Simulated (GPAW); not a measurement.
Consider NaF (Villiaumite, Fm-3m).

```cif
data_structure
_symmetry_space_group_name_H-M 'P 1'
_symmetry_Int_Tables_number 1
_cell_length_a 3.2810
_cell_length_b 3.2810
_cell_length_c 3.2810
_cell_angle_alpha 60.000
_cell_angle_beta 60.000
_cell_angle_gamma 60.000
_cell_volume 24.97
loop_
_atom_site_label
_atom_site_type_symbol
_atom_site_fract_x
_atom_site_fract_y
_atom_site_fract_z
_atom_site_occupancy
Na1 Na 0.00000 0.00000 0.00000 1
F2 F 0.50000 0.50000 0.50000 1
```

Absorber: atom 1, with 6 F at 2.32 Å (octahedral, site symmetry m-3m). Method: GPAW, PBE, full core hole (charged cell), 16-atom cell with 6.6 Å between holes, 4×4×4 k points, dipole transitions, Gaussian full width 0.9 eV up to 4 eV, rising linearly to 3.5 eV at 25 eV.

Question: Predict the near-edge structure at the Na K edge.

Main maxima up to 24 eV above the zero (height): 4.2 eV (2.74), 6.0 eV (1.76), 11.6 eV (2.65) and 21.7 eV (0.88). A K edge sees empty p states on the absorber. The total-energy difference plus the lowest empty eigenvalue puts the zero at 1082.81 eV. One term is added: -12.02 eV, since the hole is spin-paired here and a spin-polarised one costs that much less in the free atom (computed apart). The photon energy is then 1070.79 eV. The tabulated edge of the element is 1070.8 eV. The functional and the charged cell's background leave an error of a few eV in such absolute values.

The Na K spectrum (energy from the lowest empty level; intensity scaled to a mean of 1 over the first 20 eV):

```csv
E (eV),intensity
-2.0,0.00
-1.5,0.00
-1.0,0.00
-0.5,0.00
0.0,0.00
0.5,0.01
1.0,0.03
1.5,0.03
2.0,0.09
2.5,0.45
3.0,1.01
3.5,1.60
4.0,2.53
4.5,2.42
5.0,1.23
5.5,1.38
6.0,1.76
6.5,1.61
7.0,1.33
7.5,0.92
8.0,0.53
8.5,0.39
9.0,0.49
9.5,0.79
10.0,1.28
10.5,1.87
11.0,2.37
11.5,2.64
12.0,2.54
12.5,2.05
13.0,1.42
13.5,0.89
14.0,0.57
14.5,0.43
15.0,0.39
15.5,0.39
16.0,0.40
16.5,0.41
17.0,0.43
17.5,0.46
18.0,0.51
18.5,0.56
19.0,0.62
19.5,0.68
20.0,0.74
20.5,0.79
21.0,0.84
21.5,0.88
22.0,0.87
22.5,0.81
23.0,0.71
23.5,0.59
24.0,0.46
24.5,0.36
25.0,0.29
25.5,0.24
26.0,0.21
26.5,0.19
27.0,0.18
27.5,0.17
28.0,0.17
28.5,0.17
29.0,0.17
29.5,0.18
30.0,0.19
30.5,0.20
31.0,0.22
31.5,0.25
32.0,0.28
```

The mesh is coarse (0.29 Å⁻¹ between points), so small maxima may be mesh ripples. Lifetime broadening is put in by hand, and intensities beyond about 20 eV depend on it and on the partial waves; weight that the partial waves miss at high energy is lost. The structure is a published determination, not relaxed.

Measured cost of the runs behind these results (GPAW, PBE, NaF, cutoff 500 eV), all on 4 MPI ranks of Arm Neoverse V2, shared host:

| run | atoms | k-mesh | spectrum's k-mesh | empty bands | core hole | wall time |
| --- | --- | --- | --- | --- | --- | --- |
| SCF | 2 | 9×9×9 | – | – | – | 4.6 s |
| core-level spectrum | 16 | 4×4×4 | 4×4×4 | 122 | FCH | 76 s |

[Banner, clock and machine lines of the logs are left out without a mark of their own.]

[Logs are printed without paths, hosts, clocks, repeated set-up lines and the standing remarks that a program may print on its own settings, such as how far it seeks lower states.]

[Hosts, paths, dates, database ids (printed as entryN), source tags and the programs' standing remarks are cut or masked in the printed files.]

[Lists of maxima count a maximum above −3 eV only where it reaches 4 % of the highest in the window and stands out from its surroundings by 2 % of it (1.5 % where it reaches 55 %); shoulders and weaker maxima are passed over, and of the rest the first, up to two pre-edge ones and the few strongest are named.]
